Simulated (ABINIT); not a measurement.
# NaI (Fm-3m): a self-consistent loop beyond G0W0, cycle by cycle, part 3 of 4

How far does self-consistency move the gap of NaI (Fm-3m)?

ABINIT 10.8.3; PBE and many-body steps on it, plane waves. Known limits of the many-body steps: not at the basis limit; no spin-orbit coupling.

So far. Step 11 (QSGW, cycle 3): Against the cycle before, the gap moves by +0.090 eV.

### Step 14. QSGW, cycle 4

This step: QSGW on PBE, plane waves, norm-conserving pseudopotentials.

Input file run.abi:

```
acell 3*1.0 Angstrom
rprim 
  0.000000000000 3.236400000000 3.236400000000
  3.236400000000 -0.000000000000 3.236400000000
  3.236400000000 3.236400000000 -0.000000000000
ntypat 2
znucl 11 53
natom 2
typat 1 2
xred 
  0.000000000000 0.000000000000 0.000000000000
  0.500000000000 0.500000000000 0.500000000000
pp_dirpath "pseudos"
pseudos "Na.upf, I.upf"
ecut 38
ngkpt 4 4 4
nshiftk 1
shiftk 0 0 0
kptopt 1
chksymbreak 0
istwfk *1
occopt 1
irdwfk 1
optdriver 4
nband 46
gwcalctyp 28
ecutsigx 38
symsigma 0
nkptgw 8
kptgw 
  0.0000000000 0.0000000000 0.0000000000
  0.2500000000 0.0000000000 0.0000000000
  0.5000000000 0.0000000000 0.0000000000
  0.2500000000 0.2500000000 0.0000000000
  0.5000000000 0.2500000000 0.0000000000
  -0.2500000000 0.2500000000 0.0000000000
  0.5000000000 0.5000000000 0.0000000000
  -0.2500000000 0.5000000000 0.2500000000
bdgw 
  1 45
  1 45
  1 45
  1 45
  1 45
  1 45
  1 45
  1 45
ecuteps 3.2
irdscr 1
ppmodel 1
irdqps 1
rhoqpmix 0.3
indata_prefix "in"
outdata_prefix "out"
tmpdata_prefix "tmp"
```

Run with:

```bash
$ OMP_NUM_THREADS=1 mpirun -n 8 abinit run.abi > log
```

Log:

```text
.Version 10.8.3 of ABINIT. v10.8.2 released Aug 2026.

 Symmetries : space group Fm -3 m (#225); Bravais cF (face-center cubic)
[... echo of the input left out ...]
== DATASET  1 ==================================================================
-   mpi_nproc: 8, omp_nthreads: 1 (-1 if OMP is not activated)

--- !DatasetInfo
iteration_state: {dtset: 1, }
dimensions: {natom: 2, nkpt: 8, mband: 46, nsppol: 1, nspinor: 1, nspden: 1, mpw: 5124, }
cutoff_energies: {ecut:  38.0, pawecutdg:  -1.0, }
[...]
.  kptgw no:  3; Maximum DeltaE = (  -1.916  -0.727) for band index: 44
[...]
.  kptgw no:  7; Maximum DeltaE = (  -0.122  -2.356) for band index: 43
.  kptgw no:  8; Maximum DeltaE = (   2.058  -0.635) for band index: 37

== END DATASET(S) ==============================================================
================================================================================

 -outvars: echo values of variables after computation  --------
           etotal      0.0000000000E+00
            nband          46
             nkpt           8
          spgroup         225
 [... the other variables as echoed above ...]

 Calculation completed.
```

Run time: 2 min. Hardware: 8 MPI ranks of Arm Neoverse V2, shared host; peak memory 7.7 GiB.

Numbers from this step:

* quasiparticle gap on the mesh: 6.453 eV
* gap of the density functional on the mesh: 3.639 eV
* k of the valence top: 0, 0, 0
* k of the conduction bottom: 0, 0, 0
* least direct quasiparticle gap on the computed points: 6.453 eV

Against the cycle before, the gap moves by +0.201 eV.

### Step 15. Screening, 4×4×4 mesh, 46 bands, screening to 87.1 eV

This step: RPA screening on PBE, plane waves, norm-conserving pseudopotentials.

Input file run.abi:

```
acell 3*1.0 Angstrom
rprim 
  0.000000000000 3.236400000000 3.236400000000
  3.236400000000 -0.000000000000 3.236400000000
  3.236400000000 3.236400000000 -0.000000000000
ntypat 2
znucl 11 53
natom 2
typat 1 2
xred 
  0.000000000000 0.000000000000 0.000000000000
  0.500000000000 0.500000000000 0.500000000000
pp_dirpath "pseudos"
pseudos "Na.upf, I.upf"
ecut 38
ngkpt 4 4 4
nshiftk 1
shiftk 0 0 0
kptopt 1
chksymbreak 0
istwfk *1
occopt 1
irdwfk 1
optdriver 3
nband 46
ecuteps 3.2
inclvkb 2
awtr 1
symchi 1
gwcalctyp 28
mbpt_sciss 2.935 eV
nqptdm 1
qptdm 
  0 0 0
indata_prefix "in"
outdata_prefix "out"
tmpdata_prefix "tmp"
```

Log:

```text
.Version 10.8.3 of ABINIT. v10.8.2 released Aug 2026.

 Symmetries : space group Fm -3 m (#225); Bravais cF (face-center cubic)
[... echo of the input left out ...]
== DATASET  1 ==================================================================
-   mpi_nproc: 8, omp_nthreads: 1 (-1 if OMP is not activated)

--- !DatasetInfo
iteration_state: {dtset: 1, }
dimensions: {natom: 2, nkpt: 8, mband: 46, nsppol: 1, nspinor: 1, nspden: 1, mpw: 5124, }
cutoff_energies: {ecut:  38.0, pawecutdg:  -1.0, }
[...]
[... chi0 elements left out ...]
 For q-point:  0.000010 0.000020 0.000030
  dielectric constant =   2.6164
  dielectric constant without local fields =   3.0471

  Average fulfillment of the sum rule on Im[epsilon] for q-point    1 :     53.49  [%]
[... wings left out ...]
== END DATASET(S) ==============================================================
================================================================================

 -outvars: echo values of variables after computation  --------
           etotal      0.0000000000E+00
            nband          46
             nkpt           8
          spgroup         225
 [... the other variables as echoed above ...]

 Calculation completed.
```

Run time: 2.6 s. Hardware: 8 MPI ranks; peak memory 0.17 GiB; 20 s of CPU time.

This step gave:

```
ε∞ with local fields, on this mesh, along the program's q direction : 2.616
the same without local fields                                       : 3.047
plasma frequency                                                    : 18.04 eV
plane waves in the screening matrix                                 : 137
```

This screening uses the functional's bands under a rigid shift, the mean opening of the cycle before.

### Step 16. Screening, 4×4×4 mesh, 46 bands, screening to 87.1 eV

This step: RPA screening on PBE from quasiparticle energies and orbitals, plane waves, norm-conserving pseudopotentials.

run.abi: that of step 15 with these lines changed.

```diff
@@ -29,7 +29,13 @@
 symchi 1
+irdqps 1
 gwcalctyp 28
-mbpt_sciss 2.935 eV
-nqptdm 1
+nqptdm 7
 qptdm 
-  0 0 0
+  0.2500000000 0.0000000000 0.0000000000
+  0.5000000000 0.0000000000 0.0000000000
+  0.2500000000 0.2500000000 0.0000000000
+  0.5000000000 0.2500000000 0.0000000000
+  -0.2500000000 0.2500000000 0.0000000000
+  0.5000000000 0.5000000000 0.0000000000
+  -0.2500000000 0.5000000000 0.2500000000
 indata_prefix "in"
```

Input file mrgscr.stdin:

```
2
merged
q0_SCR
out_SCR
1
```

Run with:

```bash
$ OMP_NUM_THREADS=1 mpirun -n 8 abinit run.abi > log; mrgscr < mrgscr.stdin
```

Log:

```text
.Version 10.8.3 of ABINIT. v10.8.2 released Aug 2026.

 Symmetries : space group Fm -3 m (#225); Bravais cF (face-center cubic)
[... echo of the input left out ...]
== DATASET  1 ==================================================================
-   mpi_nproc: 8, omp_nthreads: 1 (-1 if OMP is not activated)

--- !DatasetInfo
iteration_state: {dtset: 1, }
dimensions: {natom: 2, nkpt: 8, mband: 46, nsppol: 1, nspinor: 1, nspden: 1, mpw: 5124, }
cutoff_energies: {ecut:  38.0, pawecutdg:  -1.0, }
[...]
q-point number  1        q = ( 0.250000, 0.000000, 0.000000) [r.l.u.]
--------------------------------------------------------------------------------
[... chi0 elements left out ...]
  Average fulfillment of the sum rule on Im[epsilon] for q-point    2 :     79.60  [%]

--------------------------------------------------------------------------------
  q-point number  2        q = ( 0.500000, 0.000000, 0.000000) [r.l.u.]
--------------------------------------------------------------------------------
[... chi0 elements left out ...]
  Average fulfillment of the sum rule on Im[epsilon] for q-point    3 :     69.71  [%]

 [... 5 further q-points ...]
```

It took 4.7 s on 8 MPI ranks; peak memory 1.1 GiB; 36 s of CPU time.

This step gave:

* plasma frequency: 18.04 eV
* plane waves in the screening matrix: 137

This screening reads the quasiparticle levels of the cycle before.

### Step 17. QSGW, cycle 5

This step: QSGW on PBE, plane waves, norm-conserving pseudopotentials.

run.abi: that of step 16 with these lines changed.

```diff
@@ -23,12 +23,10 @@
 irdwfk 1
-optdriver 3
+optdriver 4
 nband 46
-ecuteps 3.2
-inclvkb 2
-awtr 1
-symchi 1
-irdqps 1
 gwcalctyp 28
-nqptdm 7
-qptdm 
+ecutsigx 38
+symsigma 0
+nkptgw 8
+kptgw 
+  0.0000000000 0.0000000000 0.0000000000
   0.2500000000 0.0000000000 0.0000000000
@@ -40,2 +38,16 @@
   -0.2500000000 0.5000000000 0.2500000000
+bdgw 
+  1 45
+  1 45
+  1 45
+  1 45
+  1 45
+  1 45
+  1 45
+  1 45
+ecuteps 3.2
+irdscr 1
+ppmodel 1
+irdqps 1
+rhoqpmix 0.3
 indata_prefix "in"
```

Run with:

```bash
$ OMP_NUM_THREADS=1 mpirun -n 8 abinit run.abi > log
```

Log:

```text
.Version 10.8.3 of ABINIT. v10.8.2 released Aug 2026.

 Symmetries : space group Fm -3 m (#225); Bravais cF (face-center cubic)
[... echo of the input left out ...]
== DATASET  1 ==================================================================
-   mpi_nproc: 8, omp_nthreads: 1 (-1 if OMP is not activated)

--- !DatasetInfo
iteration_state: {dtset: 1, }
dimensions: {natom: 2, nkpt: 8, mband: 46, nsppol: 1, nspinor: 1, nspden: 1, mpw: 5124, }
cutoff_energies: {ecut:  38.0, pawecutdg:  -1.0, }
[...]
.  kptgw no:  3; Maximum DeltaE = (   0.139  -1.627) for band index: 42
[...]
.  kptgw no:  7; Maximum DeltaE = (   0.276  -1.659) for band index: 45
.  kptgw no:  8; Maximum DeltaE = (   1.182  -1.452) for band index: 39

== END DATASET(S) ==============================================================
================================================================================

 -outvars: echo values of variables after computation  --------
           etotal      0.0000000000E+00
            nband          46
             nkpt           8
          spgroup         225
 [... the other variables as echoed above ...]

 Calculation completed.
```

Elapsed: 1.9 min, on 8 MPI ranks; peak memory 7.7 GiB; 15 min of CPU time.

This step gave:

| Quantity | Value |
| --- | --- |
| quasiparticle gap on the mesh | 6.505 eV |
| gap of the density functional on the mesh | 3.639 eV |
| k of the valence top | 0, 0, 0 |
| k of the conduction bottom | 0, 0, 0 |
| least direct quasiparticle gap on the computed points | 6.505 eV |

Against the cycle before, the gap moves by +0.052 eV.

### Step 18. Screening, 4×4×4 mesh, 46 bands, screening to 87.1 eV

This step: RPA screening on PBE, plane waves, norm-conserving pseudopotentials.

Input file run.abi:

```
acell 3*1.0 Angstrom
rprim 
  0.000000000000 3.236400000000 3.236400000000
  3.236400000000 -0.000000000000 3.236400000000
  3.236400000000 3.236400000000 -0.000000000000
ntypat 2
znucl 11 53
natom 2
typat 1 2
xred 
  0.000000000000 0.000000000000 0.000000000000
  0.500000000000 0.500000000000 0.500000000000
pp_dirpath "pseudos"
pseudos "Na.upf, I.upf"
ecut 38
ngkpt 4 4 4
nshiftk 1
shiftk 0 0 0
kptopt 1
chksymbreak 0
istwfk *1
occopt 1
irdwfk 1
optdriver 3
nband 46
ecuteps 3.2
inclvkb 2
awtr 1
symchi 1
gwcalctyp 28
mbpt_sciss 3.018 eV
nqptdm 1
qptdm 
  0 0 0
indata_prefix "in"
outdata_prefix "out"
tmpdata_prefix "tmp"
```

Log:

```text
.Version 10.8.3 of ABINIT. v10.8.2 released Aug 2026.

 Symmetries : space group Fm -3 m (#225); Bravais cF (face-center cubic)
[... echo of the input left out ...]
== DATASET  1 ==================================================================
-   mpi_nproc: 8, omp_nthreads: 1 (-1 if OMP is not activated)

--- !DatasetInfo
iteration_state: {dtset: 1, }
dimensions: {natom: 2, nkpt: 8, mband: 46, nsppol: 1, nspinor: 1, nspden: 1, mpw: 5124, }
cutoff_energies: {ecut:  38.0, pawecutdg:  -1.0, }
[...]
[... chi0 elements left out ...]
 For q-point:  0.000010 0.000020 0.000030
  dielectric constant =   2.6046
  dielectric constant without local fields =   3.0302

  Average fulfillment of the sum rule on Im[epsilon] for q-point    1 :     53.67  [%]
[... wings left out ...]
== END DATASET(S) ==============================================================
================================================================================

 -outvars: echo values of variables after computation  --------
           etotal      0.0000000000E+00
            nband          46
             nkpt           8
          spgroup         225
 [... the other variables as echoed above ...]

 Calculation completed.
```

It took 2.6 s on 8 MPI ranks; peak memory 0.17 GiB; 20 s of CPU time.

Numbers from this step:

```
ε∞ with local fields, on this mesh, along the program's q direction : 2.605
the same without local fields                                       : 3.030
plasma frequency                                                    : 18.04 eV
plane waves in the screening matrix                                 : 137
```

This screening uses the functional's bands under a rigid shift, the mean opening of the cycle before.

### Step 19. Screening, 4×4×4 mesh, 46 bands, screening to 87.1 eV

This step: RPA screening on PBE from quasiparticle energies and orbitals, plane waves, norm-conserving pseudopotentials.

run.abi: that of step 18 with these lines changed.

```diff
@@ -29,7 +29,13 @@
 symchi 1
+irdqps 1
 gwcalctyp 28
-mbpt_sciss 3.018 eV
-nqptdm 1
+nqptdm 7
 qptdm 
-  0 0 0
+  0.2500000000 0.0000000000 0.0000000000
+  0.5000000000 0.0000000000 0.0000000000
+  0.2500000000 0.2500000000 0.0000000000
+  0.5000000000 0.2500000000 0.0000000000
+  -0.2500000000 0.2500000000 0.0000000000
+  0.5000000000 0.5000000000 0.0000000000
+  -0.2500000000 0.5000000000 0.2500000000
 indata_prefix "in"
```

mrgscr.stdin is that of step 16.

Run with:

```bash
$ OMP_NUM_THREADS=1 mpirun -n 8 abinit run.abi > log; mrgscr < mrgscr.stdin
```

Log:

```text
.Version 10.8.3 of ABINIT. v10.8.2 released Aug 2026.

 Symmetries : space group Fm -3 m (#225); Bravais cF (face-center cubic)
[... echo of the input left out ...]
== DATASET  1 ==================================================================
-   mpi_nproc: 8, omp_nthreads: 1 (-1 if OMP is not activated)

--- !DatasetInfo
iteration_state: {dtset: 1, }
dimensions: {natom: 2, nkpt: 8, mband: 46, nsppol: 1, nspinor: 1, nspden: 1, mpw: 5124, }
cutoff_energies: {ecut:  38.0, pawecutdg:  -1.0, }
[...]
q-point number  1        q = ( 0.250000, 0.000000, 0.000000) [r.l.u.]
--------------------------------------------------------------------------------
[... chi0 elements left out ...]
  Average fulfillment of the sum rule on Im[epsilon] for q-point    2 :     79.69  [%]

--------------------------------------------------------------------------------
  q-point number  2        q = ( 0.500000, 0.000000, 0.000000) [r.l.u.]
--------------------------------------------------------------------------------
[... chi0 elements left out ...]
  Average fulfillment of the sum rule on Im[epsilon] for q-point    3 :     69.82  [%]

 [... 5 further q-points ...]
```

Run time: 4.6 s. Hardware: 8 MPI ranks; peak memory 1.1 GiB; 36 s of CPU time.

Numbers from this step:

```
plasma frequency                    : 18.04 eV
plane waves in the screening matrix : 137
```

This screening reads the quasiparticle levels of the cycle before.

### Step 20. QSGW, cycle 6

This step: QSGW on PBE, plane waves, norm-conserving pseudopotentials.

run.abi: that of step 19 with these lines changed.

```diff
@@ -23,12 +23,10 @@
 irdwfk 1
-optdriver 3
+optdriver 4
 nband 46
-ecuteps 3.2
-inclvkb 2
-awtr 1
-symchi 1
-irdqps 1
 gwcalctyp 28
-nqptdm 7
-qptdm 
+ecutsigx 38
+symsigma 0
+nkptgw 8
+kptgw 
+  0.0000000000 0.0000000000 0.0000000000
   0.2500000000 0.0000000000 0.0000000000
@@ -40,2 +38,16 @@
   -0.2500000000 0.5000000000 0.2500000000
+bdgw 
+  1 45
+  1 45
+  1 45
+  1 45
+  1 45
+  1 45
+  1 45
+  1 45
+ecuteps 3.2
+irdscr 1
+ppmodel 1
+irdqps 1
+rhoqpmix 0.3
 indata_prefix "in"
```

Run with:

```bash
$ OMP_NUM_THREADS=1 mpirun -n 8 abinit run.abi > log
```

Log:

```text
.Version 10.8.3 of ABINIT. v10.8.2 released Aug 2026.

 Symmetries : space group Fm -3 m (#225); Bravais cF (face-center cubic)
[... echo of the input left out ...]
== DATASET  1 ==================================================================
-   mpi_nproc: 8, omp_nthreads: 1 (-1 if OMP is not activated)

--- !DatasetInfo
iteration_state: {dtset: 1, }
dimensions: {natom: 2, nkpt: 8, mband: 46, nsppol: 1, nspinor: 1, nspden: 1, mpw: 5124, }
cutoff_energies: {ecut:  38.0, pawecutdg:  -1.0, }
[...]
.  kptgw no:  3; Maximum DeltaE = (  -0.272  -1.617) for band index: 43
[...]
.  kptgw no:  7; Maximum DeltaE = (   1.445  -1.457) for band index: 42
.  kptgw no:  8; Maximum DeltaE = (   0.141  -1.539) for band index: 45

== END DATASET(S) ==============================================================
================================================================================

 -outvars: echo values of variables after computation  --------
           etotal      0.0000000000E+00
            nband          46
             nkpt           8
          spgroup         225
 [... the other variables as echoed above ...]

 Calculation completed.
```

Elapsed: 1.9 min, on 8 MPI ranks; peak memory 7.7 GiB; 15 min of CPU time.

Numbers from this step:

```
quasiparticle gap on the mesh                         : 6.473 eV
gap of the density functional on the mesh             : 3.639 eV
k of the valence top                                  : 0, 0, 0
k of the conduction bottom                            : 0, 0, 0
least direct quasiparticle gap on the computed points : 6.473 eV
```

Against the cycle before, the gap moves by −0.032 eV.

### Step 21. Screening, 4×4×4 mesh, 46 bands, screening to 87.1 eV

This step: RPA screening on PBE, plane waves, norm-conserving pseudopotentials.

Input file run.abi:

```
acell 3*1.0 Angstrom
rprim 
  0.000000000000 3.236400000000 3.236400000000
  3.236400000000 -0.000000000000 3.236400000000
  3.236400000000 3.236400000000 -0.000000000000
ntypat 2
znucl 11 53
natom 2
typat 1 2
xred 
  0.000000000000 0.000000000000 0.000000000000
  0.500000000000 0.500000000000 0.500000000000
pp_dirpath "pseudos"
pseudos "Na.upf, I.upf"
ecut 38
ngkpt 4 4 4
nshiftk 1
shiftk 0 0 0
kptopt 1
chksymbreak 0
istwfk *1
occopt 1
irdwfk 1
optdriver 3
nband 46
ecuteps 3.2
inclvkb 2
awtr 1
symchi 1
gwcalctyp 28
mbpt_sciss 3.029 eV
nqptdm 1
qptdm 
  0 0 0
indata_prefix "in"
outdata_prefix "out"
tmpdata_prefix "tmp"
```

Log:

```text
.Version 10.8.3 of ABINIT. v10.8.2 released Aug 2026.

 Symmetries : space group Fm -3 m (#225); Bravais cF (face-center cubic)
[... echo of the input left out ...]
== DATASET  1 ==================================================================
-   mpi_nproc: 8, omp_nthreads: 1 (-1 if OMP is not activated)

--- !DatasetInfo
iteration_state: {dtset: 1, }
dimensions: {natom: 2, nkpt: 8, mband: 46, nsppol: 1, nspinor: 1, nspden: 1, mpw: 5124, }
cutoff_energies: {ecut:  38.0, pawecutdg:  -1.0, }
[...]
[... chi0 elements left out ...]
 For q-point:  0.000010 0.000020 0.000030
  dielectric constant =   2.6030
  dielectric constant without local fields =   3.0280

  Average fulfillment of the sum rule on Im[epsilon] for q-point    1 :     53.69  [%]
[... wings left out ...]
== END DATASET(S) ==============================================================
================================================================================

 -outvars: echo values of variables after computation  --------
           etotal      0.0000000000E+00
            nband          46
             nkpt           8
          spgroup         225
 [... the other variables as echoed above ...]

 Calculation completed.
```

Run time: 2.6 s. Hardware: 8 MPI ranks; peak memory 0.17 GiB.

Numbers from this step:

```
ε∞ with local fields, on this mesh, along the program's q direction : 2.603
the same without local fields                                       : 3.028
plasma frequency                                                    : 18.04 eV
plane waves in the screening matrix                                 : 137
```

This screening uses the functional's bands under a rigid shift, the mean opening of the cycle before.

(Continued in part 4 of 4.)

[Paths, hosts, dates, memory and timing lines, banners, echoed tables and standing remarks are left out of the program output.]

[Logs are printed without paths, hosts, clocks, repeated set-up lines and the standing remarks that a program may print on its own settings, such as how far it seeks lower states.]

[Runs of the session that timed out or met a known fault of the program may be left out.]

[Hosts, paths, dates, database ids (printed as entryN), source tags and the programs' standing remarks are cut or masked in the printed files.]

[G0W0 gaps are taken among the corrected bands and points alone; a level outside them can change the order at an edge.]

[Where the unnamed code stands beside ABINIT at settings called matched, ABINIT's density can come from a denser mesh and the files from another edition; pairs whose starting gaps differed by over 0.03 eV were left out, so agreement reads better than it is.]
